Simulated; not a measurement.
# GdTiO3: which magnetic order is lowest, part 3 of 5

A self-consistent run ends on one state, which hangs on the start. Several orders of GdTiO3 are therefore started and their energies compared.

Plane-wave spin-polarised DFT; first run at PBEsol with U = 6 eV on Gd f and U = 3 eV on Ti d; each input names its own settings.

So far, largest site moment (μB): step 2 (run 1 (ferro ++++++++)) 6.85; step 3 (run 2 (antiferro ++−−+−−+)) 6.86.

### 4. Run 3 (antiferro q=(1/2,0,0) +−+−−+−++−+−+−−+)

Level of this step: PBEsol with U = 6 eV on Gd f and U = 3 eV on Ti d; plane-wave spin-polarised DFT, collinear, default PAW files, self-consistent single point.

Wavevectors q are in fractions of the reciprocal vectors of the first cell as typed.

The shells start from the occupation matrices of the lowest run so far, in the hope that the orders share one orbital state.

The cell is doubled to 40 atoms to hold this order.

The input, input.yaml:

```yaml
crystal:
  lattice:
    - [11.412406, 0.0, 0.0]
    - [0.0, 7.746719, 0.0]
    - [0.0, 0.0, 5.411929]
  atoms:
    - { symbol: Gd, position: [0.0345585, 0.25, 0.981645], spin: 7.0 }
    - { symbol: Gd, position: [0.5345585, 0.25, 0.981645], spin: -7.0 }
    - { symbol: Gd, position: [0.2154415, 0.75, 0.481645], spin: 7.0 }
    - { symbol: Gd, position: [0.7154415, 0.75, 0.481645], spin: -7.0 }
    - { symbol: Gd, position: [0.2845585, 0.25, 0.518355], spin: -7.0 }
    - { symbol: Gd, position: [0.7845585, 0.25, 0.518355], spin: 7.0 }
    - { symbol: Gd, position: [0.4654415, 0.75, 0.018355], spin: -7.0 }
    - { symbol: Gd, position: [0.9654415, 0.75, 0.018355], spin: 7.0 }
    - { symbol: Ti, position: [0.25, 0.0, 0.0], spin: 1.0 }
    - { symbol: Ti, position: [0.75, 0.0, 0.0], spin: -1.0 }
    - { symbol: Ti, position: [0.0, 0.0, 0.5], spin: 1.0 }
    - { symbol: Ti, position: [0.5, 0.0, 0.5], spin: -1.0 }
    - { symbol: Ti, position: [0.0, 0.5, 0.5], spin: 1.0 }
    - { symbol: Ti, position: [0.5, 0.5, 0.5], spin: -1.0 }
    - { symbol: Ti, position: [0.25, 0.5, 0.0], spin: -1.0 }
    - { symbol: Ti, position: [0.75, 0.5, 0.0], spin: 1.0 }
    - { symbol: O, position: [0.2338305, 0.25, 0.105266] }
    - { symbol: O, position: [0.7338305, 0.25, 0.105266] }
    - { symbol: O, position: [0.0161695, 0.75, 0.605266] }
    - { symbol: O, position: [0.5161695, 0.75, 0.605266] }
    - { symbol: O, position: [0.4838305, 0.25, 0.394734] }
    - { symbol: O, position: [0.9838305, 0.25, 0.394734] }
    - { symbol: O, position: [0.2661695, 0.75, 0.894734] }
    - { symbol: O, position: [0.7661695, 0.75, 0.894734] }
    - { symbol: O, position: [0.149996, 0.052618, 0.694672] }
    - { symbol: O, position: [0.649996, 0.052618, 0.694672] }
    - { symbol: O, position: [0.100004, 0.947382, 0.194672] }
    - { symbol: O, position: [0.600004, 0.947382, 0.194672] }
    - { symbol: O, position: [0.399996, 0.447382, 0.805328] }
    - { symbol: O, position: [0.899996, 0.447382, 0.805328] }
    - { symbol: O, position: [0.350004, 0.552618, 0.305328] }
    - { symbol: O, position: [0.850004, 0.552618, 0.305328] }
    - { symbol: O, position: [0.350004, 0.947382, 0.305328] }
    - { symbol: O, position: [0.850004, 0.947382, 0.305328] }
    - { symbol: O, position: [0.399996, 0.052618, 0.805328] }
    - { symbol: O, position: [0.899996, 0.052618, 0.805328] }
    - { symbol: O, position: [0.100004, 0.552618, 0.194672] }
    - { symbol: O, position: [0.600004, 0.552618, 0.194672] }
    - { symbol: O, position: [0.149996, 0.447382, 0.694672] }
    - { symbol: O, position: [0.649996, 0.447382, 0.694672] }
magnetization:
  spin_polarized: true
kpoints:
  mp_grid: { grid: [3, 4, 6] }
hamiltonian:
  xc: pbesol
  hubbard:
    occupation_matrices:
      a0_more:
        matrix:
          - [0.998, 0.0, 0.0, 0.0, 0.0, 0.0, 0.0]
          - [0.0, 0.998, 0.0, 0.0, 0.0, 0.0, 0.0]
          - [0.0, 0.0, 0.998, 0.0, 0.0, 0.0, 0.0]
          - [0.0, 0.0, 0.0, 0.998, 0.0, 0.0, 0.0]
          - [0.0, 0.0, 0.0, 0.0, 0.998, 0.0, 0.0]
          - [0.0, 0.0, 0.0, 0.0, 0.0, 0.998, 0.0]
          - [0.0, 0.0, 0.0, 0.0, 0.0, 0.0, 0.998]
      a0_less:
        matrix:
          - [0.0095, 0.0004, 0.0, -0.0007, 0.0, -0.0005, 0.0]
          - [0.0004, 0.0075, 0.0, 0.0017, 0.0, 0.0002, 0.0]
          - [0.0, 0.0, 0.0061, 0.0, 0.0014, 0.0, -0.0024]
          - [-0.0007, 0.0017, 0.0, 0.0059, 0.0, -0.0025, 0.0]
          - [0.0, 0.0, 0.0014, 0.0, 0.0087, 0.0, -0.002]
          - [-0.0005, 0.0002, 0.0, -0.0025, 0.0, 0.0076, 0.0]
          - [0.0, 0.0, -0.0024, 0.0, -0.002, 0.0, 0.008]
      a1_more:
        matrix:
          - [0.998, 0.0, 0.0, 0.0, 0.0, 0.0, 0.0]
          - [0.0, 0.998, 0.0, 0.0, 0.0, 0.0, 0.0]
          - [0.0, 0.0, 0.998, 0.0, 0.0, 0.0, 0.0]
          - [0.0, 0.0, 0.0, 0.998, 0.0, 0.0, 0.0]
          - [0.0, 0.0, 0.0, 0.0, 0.998, 0.0, 0.0]
          - [0.0, 0.0, 0.0, 0.0, 0.0, 0.998, 0.0]
          - [0.0, 0.0, 0.0, 0.0, 0.0, 0.0, 0.998]
      a1_less:
        matrix:
          - [0.0095, -0.0004, 0.0, -0.0007, 0.0, 0.0005, 0.0]
          - [-0.0004, 0.0075, 0.0, -0.0017, 0.0, 0.0002, 0.0]
          - [0.0, 0.0, 0.0061, 0.0, -0.0014, 0.0, -0.0024]
          - [-0.0007, -0.0017, 0.0, 0.0059, 0.0, 0.0025, 0.0]
          - [0.0, 0.0, -0.0014, 0.0, 0.0087, 0.0, 0.002]
          - [0.0005, 0.0002, 0.0, 0.0025, 0.0, 0.0076, 0.0]
          - [0.0, 0.0, -0.0024, 0.0, 0.002, 0.0, 0.008]
      a2_more:
        matrix:
          - [0.998, 0.0, 0.0, 0.0, 0.0, 0.0, 0.0]
          - [0.0, 0.998, 0.0, 0.0, 0.0, 0.0, 0.0]
          - [0.0, 0.0, 0.998, 0.0, 0.0, 0.0, 0.0]
          - [0.0, 0.0, 0.0, 0.998, 0.0, 0.0, 0.0]
          - [0.0, 0.0, 0.0, 0.0, 0.998, 0.0, 0.0]
          - [0.0, 0.0, 0.0, 0.0, 0.0, 0.998, 0.0]
          - [0.0, 0.0, 0.0, 0.0, 0.0, 0.0, 0.998]
      a2_less:
        matrix:
          - [0.0095, -0.0004, 0.0, -0.0007, 0.0, 0.0005, 0.0]
          - [-0.0004, 0.0075, 0.0, -0.0017, 0.0, 0.0002, 0.0]
          - [0.0, 0.0, 0.0061, 0.0, -0.0014, 0.0, -0.0024]
          - [-0.0007, -0.0017, 0.0, 0.0059, 0.0, 0.0025, 0.0]
          - [0.0, 0.0, -0.0014, 0.0, 0.0087, 0.0, 0.002]
          - [0.0005, 0.0002, 0.0, 0.0025, 0.0, 0.0076, 0.0]
          - [0.0, 0.0, -0.0024, 0.0, 0.002, 0.0, 0.008]
      a3_more:
        matrix:
          - [0.998, 0.0, 0.0, 0.0, 0.0, 0.0, 0.0]
          - [0.0, 0.998, 0.0, 0.0, 0.0, 0.0, 0.0]
          - [0.0, 0.0, 0.998, 0.0, 0.0, 0.0, 0.0]
          - [0.0, 0.0, 0.0, 0.998, 0.0, 0.0, 0.0]
          - [0.0, 0.0, 0.0, 0.0, 0.998, 0.0, 0.0]
          - [0.0, 0.0, 0.0, 0.0, 0.0, 0.998, 0.0]
          - [0.0, 0.0, 0.0, 0.0, 0.0, 0.0, 0.998]
      a3_less:
        matrix:
          - [0.0095, 0.0004, 0.0, -0.0007, 0.0, -0.0005, 0.0]
          - [0.0004, 0.0075, 0.0, 0.0017, 0.0, 0.0002, 0.0]
          - [0.0, 0.0, 0.0061, 0.0, 0.0014, 0.0, -0.0024]
          - [-0.0007, 0.0017, 0.0, 0.0059, 0.0, -0.0025, 0.0]
          - [0.0, 0.0, 0.0014, 0.0, 0.0087, 0.0, -0.002]
          - [-0.0005, 0.0002, 0.0, -0.0025, 0.0, 0.0076, 0.0]
          - [0.0, 0.0, -0.0024, 0.0, -0.002, 0.0, 0.008]
      a4_more:
        matrix:
          - [0.2722, -0.0012, 0.1619, -0.1316, 0.1746]
          - [-0.0012, 0.2205, 0.0437, -0.0355, 0.0695]
          - [0.1619, 0.0437, 0.3395, -0.171, 0.2154]
          - [-0.1316, -0.0355, -0.171, 0.4344, -0.2383]
          - [0.1746, 0.0695, 0.2154, -0.2383, 0.3785]
      a4_less:
        matrix:
          - [0.1279, -0.0389, 0.0189, 0.0327, -0.0016]
          - [-0.0389, 0.188, -0.0062, 0.0134, 0.0246]
          - [0.0189, -0.0062, 0.1202, 0.0468, 0.0009]
          - [0.0327, 0.0134, 0.0468, 0.1734, 0.016]
          - [-0.0016, 0.0246, 0.0009, 0.016, 0.1047]
      a5_more:
        matrix:
          - [0.2722, 0.0012, -0.1619, -0.1316, 0.1746]
          - [0.0012, 0.2205, 0.0437, 0.0355, -0.0695]
          - [-0.1619, 0.0437, 0.3395, 0.171, -0.2154]
          - [-0.1316, 0.0355, 0.171, 0.4344, -0.2383]
          - [0.1746, -0.0695, -0.2154, -0.2383, 0.3785]
      a5_less:
        matrix:
          - [0.1279, 0.0389, -0.0189, 0.0327, -0.0016]
          - [0.0389, 0.188, -0.0062, -0.0134, -0.0246]
          - [-0.0189, -0.0062, 0.1202, -0.0468, -0.0009]
          - [0.0327, -0.0134, -0.0468, 0.1734, 0.016]
          - [-0.0016, -0.0246, -0.0009, 0.016, 0.1047]
      a6_more:
        matrix:
          - [0.2722, 0.0012, 0.1619, -0.1316, -0.1746]
          - [0.0012, 0.2205, -0.0437, 0.0355, 0.0695]
          - [0.1619, -0.0437, 0.3395, -0.171, -0.2154]
          - [-0.1316, 0.0355, -0.171, 0.4344, 0.2383]
          - [-0.1746, 0.0695, -0.2154, 0.2383, 0.3785]
      a6_less:
        matrix:
          - [0.1279, 0.0389, 0.0189, 0.0327, 0.0016]
          - [0.0389, 0.188, 0.0062, -0.0134, 0.0246]
          - [0.0189, 0.0062, 0.1202, 0.0468, -0.0009]
          - [0.0327, -0.0134, 0.0468, 0.1734, -0.016]
          - [0.0016, 0.0246, -0.0009, -0.016, 0.1047]
      a7_more:
        matrix:
          - [0.2722, -0.0012, -0.1619, -0.1316, -0.1746]
          - [-0.0012, 0.2205, -0.0437, -0.0355, -0.0695]
          - [-0.1619, -0.0437, 0.3395, 0.171, 0.2154]
          - [-0.1316, -0.0355, 0.171, 0.4344, 0.2383]
          - [-0.1746, -0.0695, 0.2154, 0.2383, 0.3785]
      a7_less:
        matrix:
          - [0.1279, -0.0389, -0.0189, 0.0327, 0.0016]
          - [-0.0389, 0.188, 0.0062, 0.0134, -0.0246]
          - [-0.0189, 0.0062, 0.1202, -0.0468, 0.0009]
          - [0.0327, 0.0134, -0.0468, 0.1734, -0.016]
          - [0.0016, -0.0246, 0.0009, -0.016, 0.1047]
    sites:
      - { site: 0, l: f, u_eff: 6.0, starting_ns: [{ spin: up, occupation_matrix: a0_more }, { spin: down, occupation_matrix: a0_less }] }
      - { site: 1, l: f, u_eff: 6.0, starting_ns: [{ spin: up, occupation_matrix: a0_less }, { spin: down, occupation_matrix: a0_more }] }
      - { site: 2, l: f, u_eff: 6.0, starting_ns: [{ spin: up, occupation_matrix: a1_more }, { spin: down, occupation_matrix: a1_less }] }
      - { site: 3, l: f, u_eff: 6.0, starting_ns: [{ spin: up, occupation_matrix: a1_less }, { spin: down, occupation_matrix: a1_more }] }
      - { site: 4, l: f, u_eff: 6.0, starting_ns: [{ spin: up, occupation_matrix: a2_less }, { spin: down, occupation_matrix: a2_more }] }
      - { site: 5, l: f, u_eff: 6.0, starting_ns: [{ spin: up, occupation_matrix: a2_more }, { spin: down, occupation_matrix: a2_less }] }
      - { site: 6, l: f, u_eff: 6.0, starting_ns: [{ spin: up, occupation_matrix: a3_less }, { spin: down, occupation_matrix: a3_more }] }
      - { site: 7, l: f, u_eff: 6.0, starting_ns: [{ spin: up, occupation_matrix: a3_more }, { spin: down, occupation_matrix: a3_less }] }
      - { site: 8, l: d, u_eff: 3.0, starting_ns: [{ spin: up, occupation_matrix: a4_more }, { spin: down, occupation_matrix: a4_less }] }
      - { site: 9, l: d, u_eff: 3.0, starting_ns: [{ spin: up, occupation_matrix: a4_less }, { spin: down, occupation_matrix: a4_more }] }
      - { site: 10, l: d, u_eff: 3.0, starting_ns: [{ spin: up, occupation_matrix: a5_more }, { spin: down, occupation_matrix: a5_less }] }
      - { site: 11, l: d, u_eff: 3.0, starting_ns: [{ spin: up, occupation_matrix: a5_less }, { spin: down, occupation_matrix: a5_more }] }
      - { site: 12, l: d, u_eff: 3.0, starting_ns: [{ spin: up, occupation_matrix: a6_more }, { spin: down, occupation_matrix: a6_less }] }
      - { site: 13, l: d, u_eff: 3.0, starting_ns: [{ spin: up, occupation_matrix: a6_less }, { spin: down, occupation_matrix: a6_more }] }
      - { site: 14, l: d, u_eff: 3.0, starting_ns: [{ spin: up, occupation_matrix: a7_less }, { spin: down, occupation_matrix: a7_more }] }
      - { site: 15, l: d, u_eff: 3.0, starting_ns: [{ spin: up, occupation_matrix: a7_more }, { spin: down, occupation_matrix: a7_less }] }
scf:
  occupations: { method: fermi_dirac, width: 0.02 }
  lower_state_search: "off"
checkpoint:
  write: ground.run
  compress: false
  write_wavefunctions: false
  write_every: 100000
```

Started as:

```sh
$ dft run input.yaml --threads 32 --pin off --max-ram 143360MiB --backend cuda --events-out ev --progress --plain --runs-dir out
```

Numbers of over 12 decimals in the logs are rounded to 6 here.

The log of the run:

```text
[...]
Crystal: 40 atoms, lattice volume = 478.462 Å³
Basis set: ecut = 420 eV, 9301 PW (Γ)
Bands: 269, of which v1, the nominal top of the filled ones, is band 192 counted from 1 (191 counted from 0)
Symmetry: 2 space group operations
[...]
k-points: 30 of 72 (time reversal used)
[...]
Free energy (F): -107125.064783 eV
[...]
Internal energy: -107125.064783 eV  (E = F + TS)
E sigma→0 (E₀):  -107125.064783 eV
Fermi energy:    14.803124 eV
[...]
--- Specified on-site occupations, and those of the state reported ---
  electrons in the specified blocks: 75.1888 specified, 75.1936 found
[...]
and 24 further, of a largest change up to 0.0104
Occupation matrices written to <dir>
[key lines of the parts left out:]
SCF converged after 18 iterations
Magnetization: 0.0000 μB (192.0000 up, 192.0000 down)
```

Run time: 8 s. Hardware: 1 × NVIDIA GB200 with 32 threads of Arm Neoverse V2, shared host; peak memory 2.9 GiB.

Site moment by element, in μB:

```csv
element,atoms,mean,spread (r.m.s.),least,largest
Gd,8,0.00,6.86,-6.87,6.87
Ti,8,0.00,0.65,-0.65,0.65
O,24,0.00,0.01,-0.02,0.02
```

The atoms farthest from the mean of their element:

```csv
atom,"x, y, z (Å)",site moment (μB)
Gd1,"0.39, 1.94, 5.31",6.87
Gd2,"6.10, 1.94, 5.31",-6.87
Gd7,"5.31, 5.81, 0.10",-6.87
Gd8,"11.02, 5.81, 0.10",6.87
Gd4,"8.16, 5.81, 2.61",-6.86
Gd3,"2.46, 5.81, 2.61",6.86
Gd6,"8.95, 1.94, 2.81",6.86
Gd5,"3.25, 1.94, 2.81",-6.86
```

The run ends antiferromagnetic, with moments up to 6.87 μB, 3.84 meV an atom above the first run in free energy.

(Continued in part 4 of 5.)

[Logs and program files are shortened in this print: banners, set-up blocks, solver, clock and traceback lines can be left out without a mark of their own.]

[Logs are printed without paths, hosts, clocks, repeated set-up lines and the standing remarks that a program may print on its own settings, such as how far it seeks lower states.]

[Hosts, paths, dates, database ids (printed as entryN), source tags and the programs' standing remarks are cut or masked in the printed files.]

[Where a cell is said to come from a database of computed structures, the database is the Materials Project.]
